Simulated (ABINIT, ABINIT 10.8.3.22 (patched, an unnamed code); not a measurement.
**RbBH4 (F-43m): one start, several treatments of the self-energy**

Wanted: the gap of RbBH4 (F-43m) under several approximations, with cost.

Program: ABINIT 10.8.3.22 (patched build). Level of theory: PBEsol and many-body steps on it, plane waves. Results are calculated unless marked as measured.

Report form: the programs' logs are mostly left out.

## 1. Set-up

Symmetry: F-43m, No. 216, cubic system. Conventional cell: a = 6.906 Å, b = 6.906 Å, c = 6.906 Å, α = 90.00°, β = 90.00°, γ = 90.00°. Nearest to Rb lie 12 H at 2.92 Å and 6 B at 3.45 Å. Nearest to B lie 4 H at 1.23 Å and 6 Rb at 3.45 Å. Nearest to H lie 1 B at 1.23 Å and 6 H at 2.00 to 2.88 Å and 3 Rb at 2.92 Å. Farther neighbours are not listed.

Structure file:

```cif
data_structure
_symmetry_space_group_name_H-M 'P 1'
_symmetry_Int_Tables_number 1
_cell_length_a 4.8836
_cell_length_b 4.8836
_cell_length_c 4.8836
_cell_angle_alpha 60.000
_cell_angle_beta 60.000
_cell_angle_gamma 60.000
_cell_volume 82.36
loop_
_atom_site_label
_atom_site_type_symbol
_atom_site_fract_x
_atom_site_fract_y
_atom_site_fract_z
_atom_site_occupancy
Rb1 Rb 0.00000 0.00000 0.00000 1
B2 B 0.50000 0.50000 0.50000 1
H3 H 0.60242 0.60242 0.60242 1
H4 H 0.19275 0.60242 0.60242 1
H5 H 0.60242 0.60242 0.19275 1
H6 H 0.60242 0.19275 0.60242 1
```

The cell and positions are those that the Materials Project relaxed with its own functionals (PBE, PBE+U or r2SCAN), kept fixed.

## 2. Empty states on the mesh, 2×2×2 mesh, 155 bands

This step: ABINIT 10.8.3.22 (patched build); DFT, PBEsol, plane waves, norm-conserving pseudopotentials.

The sums over transitions need many empty states on a uniform mesh; this step solves for them.

run.abi

```
acell 3*1.0 Angstrom
rprim 
  -0.000000000000 3.453240220000 3.453240220000
  3.453240220000 -0.000000000000 3.453240220000
  3.453240220000 3.453240220000 -0.000000000000
ntypat 3
znucl 37 5 1
natom 6
typat 1 2 3 3 3 3
xred 
  0.000000000000 0.000000000000 0.000000000000
  0.500000000000 0.500000000000 0.500000000000
  0.602415200000 0.602415200000 0.602415200000
  0.192754400000 0.602415200000 0.602415200000
  0.602415200000 0.602415200000 0.192754400000
  0.602415200000 0.192754400000 0.602415200000
pp_dirpath "pseudos"
pseudos "Rb.upf, B.upf, H.upf"
ecut 34
ngkpt 2 2 2
nshiftk 1
shiftk 0 0 0
kptopt 1
chksymbreak 0
iscf -2
irdden 1
istwfk *1
nband 155
nbdbuf 14
tolwfr 1e-09
nstep 60
prtvol 0
indata_prefix "in"
outdata_prefix "out"
tmpdata_prefix "tmp"
```

Launch:

```console
$ abinit run.abi > log
```

Run time: 89 s. Hardware: 1 MPI rank of Arm Neoverse V1, shared host; peak memory 0.12 GiB.

This step gave:

```yaml
gap: 5.909 eV
k_of_the_valence_top: 0, 0, 0
k_of_the_conduction_bottom: 0.5, 0.5, 0
least_direct_gap: 6.018 eV
k_points_computed: 3
lowest_point_of_the_top_converged_band_above_the_valence_top: 74.3886 eV
```

On this mesh the gap is 5.909 eV.

The density comes from a self-consistent run that is not shown.

## 3. Screening, 2×2×2 mesh, 62 bands, screening to 114.3 eV

The RPA dielectric matrix is built and inverted for each q.

This step: RPA screening on PBEsol, plane waves, norm-conserving pseudopotentials.

Edit run.abi of step 2 so:

```diff
@@ -24,10 +24,11 @@
 chksymbreak 0
-iscf -2
-irdden 1
 istwfk *1
-nband 155
-nbdbuf 14
-tolwfr 1e-09
-nstep 60
-prtvol 0
+occopt 1
+irdwfk 1
+optdriver 3
+nband 62
+ecuteps 4.2
+inclvkb 2
+awtr 1
+symchi 1
 indata_prefix "in"
```

Launch:

```console
$ abinit run.abi > log
```

It took 8.6 s on 1 MPI rank; peak memory 0.25 GiB.

Numbers from this step:

* ε∞ with local fields, on this mesh, along the program's q direction: 2.330
* the same without local fields: 2.684
* plasma frequency: 16.37 eV
* plane waves in the screening matrix: 259

Local fields lower ε∞ by 13 %. On a Γ-centred mesh this coarse the value itself is usually too large, while a short band sum pulls it down.

## 4. G0W0, Godby-Needs plasmon pole

The self-energy is evaluated for the states that the input lists, and the levels follow from it, in one-shot runs by the linearised quasiparticle equation.

This step: G0W0 on PBEsol, plane waves, norm-conserving pseudopotentials.

Edit run.abi of step 3 so:

```diff
@@ -27,8 +27,17 @@
 irdwfk 1
-optdriver 3
+optdriver 4
 nband 62
+gwcalctyp 0
+ecutsigx 34
+symsigma 1
+nkptgw 2
+kptgw 
+  0.0000000000 0.0000000000 0.0000000000
+  0.5000000000 0.5000000000 0.0000000000
+bdgw 
+  6 12
+  7 10
 ecuteps 4.2
-inclvkb 2
-awtr 1
-symchi 1
+irdscr 1
+ppmodel 1
 indata_prefix "in"
```

Launch:

```console
$ abinit run.abi > log
```

Run time: 11 s. Hardware: 1 MPI rank; peak memory 0.24 GiB.

This step gave:

```
G0W0 gap on the points computed              : 8.617 eV
starting gap on the mesh                     : 5.909 eV
k of the valence top                         : 0, 0, 0
k of the conduction bottom                   : 0.5, 0.5, 0
Z at the valence top                         : 0.821
Z at the conduction bottom                   : 0.875
least direct G0W0 gap on the computed points : 8.728 eV
```

The gap on the mesh goes from 5.91 eV to 8.62 eV, a correction of +2.71 eV.

## 5. G0W0, von der Linden-Horsch plasmon pole

Edit run.abi of step 4 so:

```diff
@@ -41,3 +41,3 @@
 irdscr 1
-ppmodel 1
+ppmodel 3
 indata_prefix "in"
```

Launch:

```console
$ abinit run.abi > log
```

The job ended after 6.3 s (1 MPI rank; peak memory 0.24 GiB).

Numbers from this step:

| Quantity | Value |
| --- | --- |
| G0W0 gap on the points computed | 8.781 eV |
| starting gap on the mesh | 5.909 eV |
| k of the valence top | 0, 0, 0 |
| k of the conduction bottom | 0.5, 0.5, 0 |
| Z at the valence top | 0.865 |
| Z at the conduction bottom | 0.908 |
| least direct G0W0 gap on the computed points | 8.894 eV |

Against G0W0 in ABINIT (2×2×2 mesh, 62 bands, screening to 114.3 eV, Godby-Needs plasmon pole), the gap moves by +0.164 eV.

## 6. G0W0, Engel-Farid plasmon pole

Edit run.abi of step 5 so:

```diff
@@ -41,3 +41,3 @@
 irdscr 1
-ppmodel 3
+ppmodel 4
 indata_prefix "in"
```

Launch:

```console
$ abinit run.abi > log
```

Elapsed: 6.3 s, on 1 MPI rank; peak memory 0.24 GiB.

Numbers from this step:

```
G0W0 gap on the points computed              : 8.697 eV
starting gap on the mesh                     : 5.909 eV
k of the valence top                         : 0, 0, 0
k of the conduction bottom                   : 0.5, 0.5, 0
least direct G0W0 gap on the computed points : 8.809 eV
```

Against G0W0 in ABINIT (2×2×2 mesh, 62 bands, screening to 114.3 eV, Godby-Needs plasmon pole), the gap moves by +0.080 eV.

## 7. One-shot COHSEX

This step: one-shot COHSEX on PBEsol, plane waves, norm-conserving pseudopotentials.

Edit run.abi of step 6 so:

```diff
@@ -29,3 +29,3 @@
 nband 62
-gwcalctyp 0
+gwcalctyp 7
 ecutsigx 34
@@ -41,3 +41,2 @@
 irdscr 1
-ppmodel 4
 indata_prefix "in"
```

Launch:

```console
$ abinit run.abi > log
```

The job ended after 3.6 s (1 MPI rank; peak memory 0.18 GiB).

This step gave:

| Property | Result |
| --- | --- |
| quasiparticle gap on the points computed | 10.14 eV |
| starting gap on the mesh | 5.909 eV |
| k of the valence top | 0, 0, 0 |
| k of the conduction bottom | 0.5, 0.5, 0 |
| least direct quasiparticle gap on the computed points | 10.23 eV |

Against G0W0 in ABINIT (2×2×2 mesh, 62 bands, screening to 114.3 eV, Godby-Needs plasmon pole), the gap moves by +1.520 eV.

## 8. One-shot Hartree-Fock

This step: one-shot Hartree-Fock on PBEsol, plane waves, norm-conserving pseudopotentials.

Edit run.abi of step 7 so:

```diff
@@ -28,4 +28,4 @@
 optdriver 4
-nband 62
-gwcalctyp 7
+nband 12
+gwcalctyp 5
 ecutsigx 34
@@ -39,4 +39,4 @@
   7 10
-ecuteps 4.2
-irdscr 1
+ixc_sigma 40
+fftgw 31
 indata_prefix "in"
```

Launch:

```console
$ abinit run.abi > log
```

It took 3.3 s on 1 MPI rank; peak memory 0.16 GiB.

This step gave:

| Property | Result |
| --- | --- |
| quasiparticle gap on the points computed | 13.68 eV |
| starting gap on the mesh | 5.909 eV |
| k of the valence top | 0, 0, 0 |
| k of the conduction bottom | 0.5, 0.5, 0 |
| least direct quasiparticle gap on the computed points | 13.77 eV |

Against G0W0 in ABINIT (2×2×2 mesh, 62 bands, screening to 114.3 eV, Godby-Needs plasmon pole), the gap moves by +5.068 eV.

## 9. Screening, 2×2×2 mesh, 62 bands, screening to 114.3 eV

This step: RPA screening on PBEsol, plane waves, norm-conserving pseudopotentials.

Edit run.abi of step 8 so:

```diff
@@ -27,16 +27,14 @@
 irdwfk 1
-optdriver 4
-nband 12
-gwcalctyp 5
-ecutsigx 34
-symsigma 1
-nkptgw 2
-kptgw 
-  0.0000000000 0.0000000000 0.0000000000
-  0.5000000000 0.5000000000 0.0000000000
-bdgw 
-  6 12
-  7 10
-ixc_sigma 40
-fftgw 31
+optdriver 3
+nband 62
+ecuteps 4.2
+inclvkb 2
+awtr 1
+symchi 1
+gwcalctyp 2
+nfreqre 16
+freqremax 40 eV
+nfreqim 8
+spmeth 1
+nomegasf 120
 indata_prefix "in"
```

Launch:

```console
$ abinit run.abi > log
```

Wall time 12 s (1 MPI rank); peak memory 0.39 GiB.

This step gave:

| Property | Result |
| --- | --- |
| ε∞ with local fields, on this mesh, along the program's q direction | 2.331 |
| the same without local fields | 2.686 |
| plasma frequency | 16.37 eV |
| plane waves in the screening matrix | 259 |

## 10. G0W0, contour deformation

This step: G0W0 on PBEsol, plane waves, norm-conserving pseudopotentials.

Edit run.abi of step 9 so:

```diff
@@ -27,14 +27,16 @@
 irdwfk 1
-optdriver 3
+optdriver 4
 nband 62
+gwcalctyp 2
+ecutsigx 34
+symsigma 1
+nkptgw 2
+kptgw 
+  0.0000000000 0.0000000000 0.0000000000
+  0.5000000000 0.5000000000 0.0000000000
+bdgw 
+  6 12
+  7 10
 ecuteps 4.2
-inclvkb 2
-awtr 1
-symchi 1
-gwcalctyp 2
-nfreqre 16
-freqremax 40 eV
-nfreqim 8
-spmeth 1
-nomegasf 120
+irdscr 1
 indata_prefix "in"
```

Launch:

```console
$ abinit run.abi > log
```

Wall time 8.1 s (1 MPI rank); peak memory 0.32 GiB.

This step gave:

```
G0W0 gap on the points computed              : 8.606 eV
starting gap on the mesh                     : 5.909 eV
k of the valence top                         : 0, 0, 0
k of the conduction bottom                   : 0.5, 0.5, 0
least direct G0W0 gap on the computed points : 8.716 eV
```

Against G0W0 in ABINIT (2×2×2 mesh, 62 bands, screening to 114.3 eV, Godby-Needs plasmon pole), the gap moves by −0.011 eV.

## 11. The runs together

Times are wall times on 1 MPI rank of Arm Neoverse V1, shared host, good to a factor of about two. A run's time includes the screening step that it read.

```
                                     run   mesh  bands  screening cutoff (eV)  DFT gap (eV)  gap on the mesh (eV)  direct (eV)  ε∞ used   time
          G0W0, Godby-Needs plasmon pole  2×2×2     62                  114.3         5.909                 8.617        8.728     2.33   20 s
G0W0, von der Linden-Horsch plasmon pole  2×2×2     62                  114.3         5.909                 8.781        8.894     2.33   15 s
          G0W0, Engel-Farid plasmon pole  2×2×2     62                  114.3         5.909                 8.697        8.809     2.33   15 s
                         one-shot COHSEX  2×2×2     62                  114.3         5.909                10.137       10.227     2.33   12 s
                   one-shot Hartree-Fock  2×2×2      -                      -         5.909                13.685       13.767        -  3.3 s
               G0W0, contour deformation  2×2×2     62                  114.3         5.909                 8.606        8.716     2.33   20 s
```

## 12. Results

```
G0W0, Godby-Needs plasmon pole           : 8.617 eV
G0W0, von der Linden-Horsch plasmon pole : 8.781 eV
G0W0, Engel-Farid plasmon pole           : 8.697 eV
one-shot COHSEX                          : 10.137 eV
one-shot Hartree-Fock                    : 13.685 eV
G0W0, contour deformation                : 8.606 eV
known limits                             : not at the basis limit; no spin-orbit coupling; coarse k mesh
```

G0W0, von der Linden-Horsch plasmon pole: +0.164 eV against G0W0, Godby-Needs plasmon pole. G0W0, Engel-Farid plasmon pole: +0.080 eV against G0W0, Godby-Needs plasmon pole. One-shot COHSEX: +1.520 eV against G0W0, Godby-Needs plasmon pole. One-shot Hartree-Fock: +5.068 eV against G0W0, Godby-Needs plasmon pole. G0W0, contour deformation: −0.011 eV against G0W0, Godby-Needs plasmon pole. Bare exchange alone opens the gap to 13.68 eV; against G0W0, correlation takes back 5.07 eV. Static COHSEX lies above G0W0: it lacks the factor Z and overstates the Coulomb hole of the filled states. Bands and cutoff are finite, so the gap is not at the basis limit. The miss can reach some tenths of an eV and take either sign; the mesh is an error of its own. In the G0W0 runs levels were corrected at 2 k points alone, so a gap called «on the mesh» is the least over those, and an edge elsewhere would be missed. The 2×2×2 mesh is coarse for this cell, which bears on the long-range parts of exchange and screening. The many-body steps are scalar-relativistic: spin-orbit coupling is not in them.

[Paths, hosts, dates, memory and timing lines, banners, echoed tables and standing remarks are left out of the program output.]

[Logs are printed without paths, hosts, clocks, repeated set-up lines and the standing remarks that a program may print on its own settings, such as how far it seeks lower states.]

[Runs of the session that timed out or met a known fault of the program may be left out.]

[Hosts, paths, dates, database ids (printed as entryN), source tags and the programs' standing remarks are cut or masked in the printed files.]

[G0W0 gaps are taken among the corrected bands and points alone; a level outside them can change the order at an edge.]

[Where the unnamed code stands beside ABINIT at settings called matched, ABINIT's density can come from a denser mesh and the files from another edition; pairs whose starting gaps differed by over 0.03 eV were left out, so agreement reads better than it is.]
